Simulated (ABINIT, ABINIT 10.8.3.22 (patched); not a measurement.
## K2S (Fm-3m): making up for missing bands

Can a closure trick stand in for empty bands in GW on K2S (Fm-3m)?

Main program and level: ABINIT 10.8.3.22 (patched build); LDA and many-body steps on it, plane waves.

**1. Starting point**

The structure is cubic, space group Fm-3m (No. 225). The conventional cell has a = 7.391 Å, b = 7.391 Å, c = 7.391 Å, α = 90.00°, β = 90.00°, γ = 90.00°. Nearest to K lie 4 S at 3.20 Å. Nearest to S lie 8 K at 3.20 Å. Farther neighbours and most contacts between anions are not listed.

The cell and positions come from the Crystallography Open Database and are kept as given unless a step says otherwise.

**2. Empty states on the mesh, 2×2×2 mesh, 96 bands**

This step: ABINIT 10.8.3.22 (patched build); DFT, LDA, plane waves, norm-conserving pseudopotentials.

The sums over transitions need many empty states on a uniform mesh; this step solves for them.

run.abi reads:

```
acell 3*1.0 Angstrom
rprim 
  -0.000000000000 3.695500000000 3.695500000000
  3.695500000000 -0.000000000000 3.695500000000
  3.695500000000 3.695500000000 -0.000000000000
ntypat 2
znucl 19 16
natom 3
typat 1 1 2
xred 
  0.250000000000 0.250000000000 0.250000000000
  0.750000000000 0.750000000000 0.750000000000
  0.000000000000 0.000000000000 0.000000000000
pp_dirpath "pseudos"
pseudos "K.upf, S.upf"
ecut 32
ngkpt 2 2 2
nshiftk 1
shiftk 0 0 0
kptopt 1
chksymbreak 0
iscf -2
irdden 1
istwfk *1
nband 96
nbdbuf 8
tolwfr 1e-09
nstep 60
prtvol 0
indata_prefix "in"
outdata_prefix "out"
tmpdata_prefix "tmp"
```

The run is started by

```sh
abinit run.abi > log
```

Numbers of over 12 decimals in the logs are rounded to 6 here.

The program printed:

```text
.Version 10.8.3.22 of ABINIT. v10.8.2 released Aug 2026.

 Symmetries : space group Fm -3 m (#225); Bravais cF (face-center cubic)
[... echo of the input left out ...]
== DATASET  1 ==================================================================
-   mpi_nproc: 1, omp_nthreads: -1 (-1 if OMP is not activated)

--- !DatasetInfo
iteration_state: {dtset: 1, }
dimensions: {natom: 3, nkpt: 3, mband: 96, nsppol: 1, nspinor: 1, nspden: 1, mpw: 5961, }
cutoff_energies: {ecut:  32.0, pawecutdg:  -1.0, }
[...]
1.54622    1.55772    1.55772    1.55772    1.58448    1.68815    1.68815    1.68815
   1.70067    1.70067    1.70067    1.70078    1.70078    1.70078    1.70657    1.77691
 prteigrs : prtvol=0 or 1, do not print more k-points.

== END DATASET(S) ==============================================================
================================================================================

 -outvars: echo values of variables after computation  --------
            nband          96
             nkpt           3
          spgroup         225
 [... the other variables as echoed above ...]

 Calculation completed.
```

The job ended after 43 s (1 MPI rank of Arm Neoverse V2, shared host; peak memory 0.1 GiB).

Numbers from this step:

```
gap                                                           : 2.119 eV
k of the valence top                                          : 0.5, 0.5, 0
k of the conduction bottom                                    : 0, 0, 0
least direct gap                                              : 2.332 eV
k points computed                                             : 3
lowest point of the top converged band, above the valence top : 41.30 eV
```

On this mesh the gap is 2.119 eV.

The density comes from a self-consistent run that is not shown.

**3. Screening, 2×2×2 mesh, 88 bands, screening to 122.5 eV**

The RPA dielectric matrix is built and inverted for each q.

This step: RPA screening on LDA, plane waves, norm-conserving pseudopotentials.

Edit run.abi of step 2 so:

```diff
@@ -21,10 +21,11 @@
 chksymbreak 0
-iscf -2
-irdden 1
 istwfk *1
-nband 96
-nbdbuf 8
-tolwfr 1e-09
-nstep 60
-prtvol 0
+occopt 1
+irdwfk 1
+optdriver 3
+nband 88
+ecuteps 4.5
+inclvkb 2
+awtr 1
+symchi 1
 indata_prefix "in"
```

The run is started by

```sh
abinit run.abi > log
```

The program printed:

```text
.Version 10.8.3.22 of ABINIT. v10.8.2 released Aug 2026.

 Symmetries : space group Fm -3 m (#225); Bravais cF (face-center cubic)
[... echo of the input left out ...]
== DATASET  1 ==================================================================
-   mpi_nproc: 1, omp_nthreads: -1 (-1 if OMP is not activated)

--- !DatasetInfo
iteration_state: {dtset: 1, }
dimensions: {natom: 3, nkpt: 3, mband: 88, nsppol: 1, nspinor: 1, nspden: 1, mpw: 5961, }
cutoff_energies: {ecut:  32.0, pawecutdg:  -1.0, }
electrons: {nelect:   2.40000000E+01, charge:   0.00000000E+00, occopt:   1.00000000E+00, tsmear:   1.00000000E-02, }

 SCREENING: Calculation of the susceptibility and dielectric matrices

 Based on a program developped by R.W. Godby, V. Olevano, G. Onida, and L. Reining.
 Incorporated in ABINIT by V. Olevano, G.-M. Rignanese, and M. Torrent.
.Using double precision arithmetic ; gwpc =  8

[... cell and pseudopotentials left out ...]
--------------------------------------------------------------------------------

 ==== K-mesh for the wavefunctions ====
 Number of points in the irreducible wedge :     3
[... list of points left out ...]
 Together with 48 symmetry operations and time-reversal symmetry
 yields     8 points in the full Brillouin Zone.

 ==== Q-mesh for the screening function ====
 Number of points in the irreducible wedge :     3
[... list of points left out ...]
 Together with 48 symmetry operations and time-reversal symmetry
 yields     8 points in the full Brillouin Zone.

 setmesh: FFT mesh size selected  =    36x   36x   36
          total number of points  =        46656

 vcoul_init : cutoff-mode = AUXILIARY_FUNCTION
 q-points for optical limit:   1
     1)      0.000010    0.000020    0.000030

- screening: taking advantage of time-reversal symmetry
- Maximum band index for partially occupied states nbvw = 12
- Remaining bands to be divided among processors   nbcw = 76
- Number of bands treated by each node ~76

 Number of electrons calculated from density =   24.0000; Expected =   24.0000
 average of density, n =  0.035234
 r_s =    1.8923
 omega_plasma =   18.1067 [eV]

 calculating chi0 at frequencies [eV] :
  1    0.000000E+00    0.000000E+00
  2    0.000000E+00    1.810665E+01

--------------------------------------------------------------------------------
  q-point number  1        q = ( 0.000000, 0.000000, 0.000000) [r.l.u.]
--------------------------------------------------------------------------------
[... chi0 elements left out ...]
 For q-point:  0.000010 0.000020 0.000030
  dielectric constant =   3.8567
  dielectric constant without local fields =   4.6950

  Average fulfillment of the sum rule on Im[epsilon] for q-point    1 :     59.15  [%]
[... wings left out ...]
  q-point number  2        q = ( 0.500000, 0.000000, 0.000000) [r.l.u.]
--------------------------------------------------------------------------------
[... chi0 elements left out ...]
  Average fulfillment of the sum rule on Im[epsilon] for q-point    2 :     65.67  [%]

 [... 1 further q-points ...]
```

Run time: 14 s. Hardware: 1 MPI rank; peak memory 0.31 GiB.

This step gave:

```yaml
eps_infinity_with_local_fields_on_this_mesh_along_the_program_s_q_direction: 3.857
the_same_without_local_fields: 4.695
plasma_frequency: 18.11 eV
plane_waves_in_the_screening_matrix: 331
```

Local fields lower ε∞ by 18 %. On a Γ-centred mesh this coarse the value itself is usually too large, while a short band sum pulls it down.

**4. 88 bands**

The self-energy is evaluated for the states that the input lists, and the levels follow from it, in one-shot runs by the linearised quasiparticle equation.

This step: G0W0 on LDA, plane waves, norm-conserving pseudopotentials.

Edit run.abi of step 3 so:

```diff
@@ -24,8 +24,17 @@
 irdwfk 1
-optdriver 3
+optdriver 4
 nband 88
+gwcalctyp 0
+ecutsigx 32
+symsigma 1
+nkptgw 2
+kptgw 
+  0.5000000000 0.5000000000 0.0000000000
+  0.0000000000 0.0000000000 0.0000000000
+bdgw 
+  11 14
+  10 15
 ecuteps 4.5
-inclvkb 2
-awtr 1
-symchi 1
+irdscr 1
+ppmodel 1
 indata_prefix "in"
```

The run is started by

```sh
abinit run.abi > log
```

The program printed:

```text
.Version 10.8.3.22 of ABINIT. v10.8.2 released Aug 2026.

 Symmetries : space group Fm -3 m (#225); Bravais cF (face-center cubic)
[... echo of the input left out ...]
== DATASET  1 ==================================================================
-   mpi_nproc: 1, omp_nthreads: -1 (-1 if OMP is not activated)

--- !DatasetInfo
iteration_state: {dtset: 1, }
dimensions: {natom: 3, nkpt: 3, mband: 88, nsppol: 1, nspinor: 1, nspden: 1, mpw: 5961, }
cutoff_energies: {ecut:  32.0, pawecutdg:  -1.0, }
electrons: {nelect:   2.40000000E+01, charge:   0.00000000E+00, occopt:   1.00000000E+00, tsmear:   1.00000000E-02, }

 SIGMA: Calculation of the GW corrections

 Based on a program developped by R.W. Godby, V. Olevano, G. Onida, and L. Reining.
 Incorporated in ABINIT by V. Olevano, G.-M. Rignanese, and M. Torrent.
.Using double precision arithmetic ; gwpc =  8

[... cell and pseudopotentials left out ...]
--------------------------------------------------------------------------------

 ==== K-mesh for the wavefunctions ====
 Number of points in the irreducible wedge :     3
[... list of points left out ...]
 Together with 48 symmetry operations and time-reversal symmetry
 yields     8 points in the full Brillouin Zone.

 ==== Q-mesh for screening function ====
 Number of points in the irreducible wedge :     3
[... list of points left out ...]
 Together with 48 symmetry operations and time-reversal symmetry
 yields     8 points in the full Brillouin Zone.

 vcoul_init : cutoff-mode = AUXILIARY_FUNCTION
 q-points for optical limit:   1
     1)      0.000010    0.000020    0.000030
 setmesh: FFT mesh size selected  =    54x   54x   54
          total number of points  =       157464

 Number of electrons calculated from density =   24.0000; Expected =   24.0000
 average of density, n =  0.035234
 r_s =    1.8923
 omega_plasma =   18.1067 [eV]

 === KS Band Gaps ===
  >>>> For spin  1
   Minimum direct gap =   2.3320 [eV], located at k-point      :   0.0000  0.0000  0.0000
   Fundamental gap    =   2.1188 [eV], Top of valence bands at :   0.5000  0.5000  0.0000
                                       Bottom of conduction at :   0.0000  0.0000  0.0000
 SIGMA fundamental parameters:
 PLASMON POLE MODEL  1
 number of plane-waves for SigmaX                 5961
 number of plane-waves for SigmaC and W            331
 number of plane-waves for wavefunctions          5961
 number of bands                                    88
 number of independent spin polarizations            1
 number of spinorial components                      1
 number of k-points in IBZ                           3
 number of q-points in IBZ                           3
 number of symmetry operations                      48
 number of k-points in BZ                            8
 number of q-points in BZ                            8
 number of frequencies for dSigma/dE                 9
 frequency step for dSigma/dE [eV]                0.25
 number of omega for Sigma on real axis              0
 max omega for Sigma on real axis  [eV]           0.00
 zcut for avoiding poles [eV]                     0.10

 EPSILON^-1 parameters (SCR file):
 dimension of the eps^-1 matrix on file            331
 dimension of the eps^-1 matrix used               331
 number of plane-waves for wavefunctions          5961
 number of bands                                    88
 number of q-points in IBZ                           3
 number of frequencies                               2
 number of real frequencies                          1
 number of imag frequencies                          1

 matrix elements of self-energy operator (all in [eV])

 Perturbative Calculation

--- !SelfEnergy_ee
iteration_state: {dtset: 1, }
kpoint     : [   0.500,    0.500,    0.000, ]
spin       : 1
KS_gap     :    3.294
QP_gap     :    4.924
Delta_QP_KS:    1.631
data: !SigmaeeData |
     Band     E0 <VxcDFT>   SigX SigC(E0)      Z dSigC/dE  Sig(E)    E-E0       E
       11   1.407 -12.001 -14.975   1.994   0.779  -0.284 -12.764  -0.763   0.644
       12   1.407 -12.001 -14.975   1.994   0.779  -0.284 -12.764  -0.763   0.644
       13   4.701  -6.412  -2.539  -2.838   0.838  -0.193  -5.545   0.868   5.568
       14   6.467  -8.851  -3.812  -3.063   0.829  -0.206  -7.213   1.638   8.105

--- !SelfEnergy_ee
iteration_state: {dtset: 1, }
kpoint     : [   0.000,    0.000,    0.000, ]
spin       : 1
KS_gap     :    2.332
QP_gap     :    3.954
Delta_QP_KS:    1.622
data: !SigmaeeData |
     Band     E0 <VxcDFT>   SigX SigC(E0)      Z dSigC/dE  Sig(E)    E-E0       E
       10   1.194 -11.601 -14.502   1.976   0.779  -0.283 -12.322  -0.722   0.472
       11   1.194 -11.601 -14.502   1.976   0.779  -0.283 -12.322  -0.722   0.472
       12   1.194 -11.601 -14.502   1.976   0.779  -0.283 -12.322  -0.722   0.472
       13   3.526  -6.862  -2.900  -2.883   0.834  -0.199  -5.962   0.901   4.427
       14   6.681  -9.293  -4.021  -3.028   0.828  -0.207  -7.434   1.859   8.540
       15   6.681  -9.293  -4.021  -3.028   0.828  -0.207  -7.434   1.859   8.540

== END DATASET(S) ==============================================================
================================================================================

 -outvars: echo values of variables after computation  --------
           etotal      0.0000000000E+00
            nband          88
             nkpt           3
          spgroup         225
 [... the other variables as echoed above ...]

 Calculation completed.
```

The job ended after 16 s (1 MPI rank; peak memory 0.34 GiB).

This step gave:

```yaml
g0w0_gap_on_the_points_computed: 3.783 eV
starting_gap_on_the_mesh: 2.119 eV
k_of_the_valence_top: 0.5, 0.5, 0
k_of_the_conduction_bottom: 0, 0, 0
z_at_the_valence_top: 0.779
z_at_the_conduction_bottom: 0.834
least_direct_g0w0_gap_on_the_computed_points: 3.955 eV
```

The gap on the mesh goes from 2.12 eV to 3.78 eV, a correction of +1.66 eV.

**5. Screening, 2×2×2 mesh, 20 bands, screening to 122.5 eV**

This step: RPA screening on LDA, plane waves, norm-conserving pseudopotentials.

Edit run.abi of step 4 so:

```diff
@@ -24,17 +24,8 @@
 irdwfk 1
-optdriver 4
-nband 88
-gwcalctyp 0
-ecutsigx 32
-symsigma 1
-nkptgw 2
-kptgw 
-  0.5000000000 0.5000000000 0.0000000000
-  0.0000000000 0.0000000000 0.0000000000
-bdgw 
-  11 14
-  10 15
+optdriver 3
+nband 20
 ecuteps 4.5
-irdscr 1
-ppmodel 1
+inclvkb 2
+awtr 1
+symchi 1
 indata_prefix "in"
```

The run is started by

```sh
abinit run.abi > log
```

The program printed:

```text
.Version 10.8.3.22 of ABINIT. v10.8.2 released Aug 2026.

 Symmetries : space group Fm -3 m (#225); Bravais cF (face-center cubic)
[... echo of the input left out ...]
== DATASET  1 ==================================================================
-   mpi_nproc: 1, omp_nthreads: -1 (-1 if OMP is not activated)

--- !DatasetInfo
iteration_state: {dtset: 1, }
dimensions: {natom: 3, nkpt: 3, mband: 20, nsppol: 1, nspinor: 1, nspden: 1, mpw: 5961, }
cutoff_energies: {ecut:  32.0, pawecutdg:  -1.0, }
electrons: {nelect:   2.40000000E+01, charge:   0.00000000E+00, occopt:   1.00000000E+00, tsmear:   1.00000000E-02, }

 SCREENING: Calculation of the susceptibility and dielectric matrices

 Based on a program developped by R.W. Godby, V. Olevano, G. Onida, and L. Reining.
 Incorporated in ABINIT by V. Olevano, G.-M. Rignanese, and M. Torrent.
.Using double precision arithmetic ; gwpc =  8

[... cell and pseudopotentials left out ...]
--------------------------------------------------------------------------------

 ==== K-mesh for the wavefunctions ====
 Number of points in the irreducible wedge :     3
[... list of points left out ...]
 Together with 48 symmetry operations and time-reversal symmetry
 yields     8 points in the full Brillouin Zone.

 ==== Q-mesh for the screening function ====
 Number of points in the irreducible wedge :     3
[... list of points left out ...]
 Together with 48 symmetry operations and time-reversal symmetry
 yields     8 points in the full Brillouin Zone.

 setmesh: FFT mesh size selected  =    36x   36x   36
          total number of points  =        46656

 vcoul_init : cutoff-mode = AUXILIARY_FUNCTION
 q-points for optical limit:   1
     1)      0.000010    0.000020    0.000030

- screening: taking advantage of time-reversal symmetry
- Maximum band index for partially occupied states nbvw = 12
- Remaining bands to be divided among processors   nbcw = 8
- Number of bands treated by each node ~8

 Number of electrons calculated from density =   24.0000; Expected =   24.0000
 average of density, n =  0.035234
 r_s =    1.8923
 omega_plasma =   18.1067 [eV]

 calculating chi0 at frequencies [eV] :
  1    0.000000E+00    0.000000E+00
  2    0.000000E+00    1.810665E+01

--------------------------------------------------------------------------------
  q-point number  1        q = ( 0.000000, 0.000000, 0.000000) [r.l.u.]
--------------------------------------------------------------------------------
[... chi0 elements left out ...]
 For q-point:  0.000010 0.000020 0.000030
  dielectric constant =   3.6353
  dielectric constant without local fields =   4.1886

  Average fulfillment of the sum rule on Im[epsilon] for q-point    1 :     11.74  [%]
[... wings left out ...]
  q-point number  2        q = ( 0.500000, 0.000000, 0.000000) [r.l.u.]
--------------------------------------------------------------------------------
[... chi0 elements left out ...]
  Average fulfillment of the sum rule on Im[epsilon] for q-point    2 :     20.42  [%]

 [... 1 further q-points ...]
```

It took 3.2 s on 1 MPI rank; peak memory 0.2 GiB.

Numbers from this step:

```
ε∞ with local fields, on this mesh, along the program's q direction : 3.635
the same without local fields                                       : 4.189
plasma frequency                                                    : 18.11 eV
plane waves in the screening matrix                                 : 331
```

(Part 1 of 2 ends here.)

[Paths, hosts, dates, memory and timing lines, banners, echoed tables and standing remarks are left out of the program output.]

[Logs are printed without paths, hosts, clocks, repeated set-up lines and the standing remarks that a program may print on its own settings, such as how far it seeks lower states.]

[Runs of the session that timed out or met a known fault of the program may be left out.]

[Hosts, paths, dates, database ids (printed as entryN), source tags and the programs' standing remarks are cut or masked in the printed files.]

[G0W0 gaps are taken among the corrected bands and points alone; a level outside them can change the order at an edge.]

[Where the unnamed code stands beside ABINIT at settings called matched, ABINIT's density can come from a denser mesh and the files from another edition; pairs whose starting gaps differed by over 0.03 eV were left out, so agreement reads better than it is.]
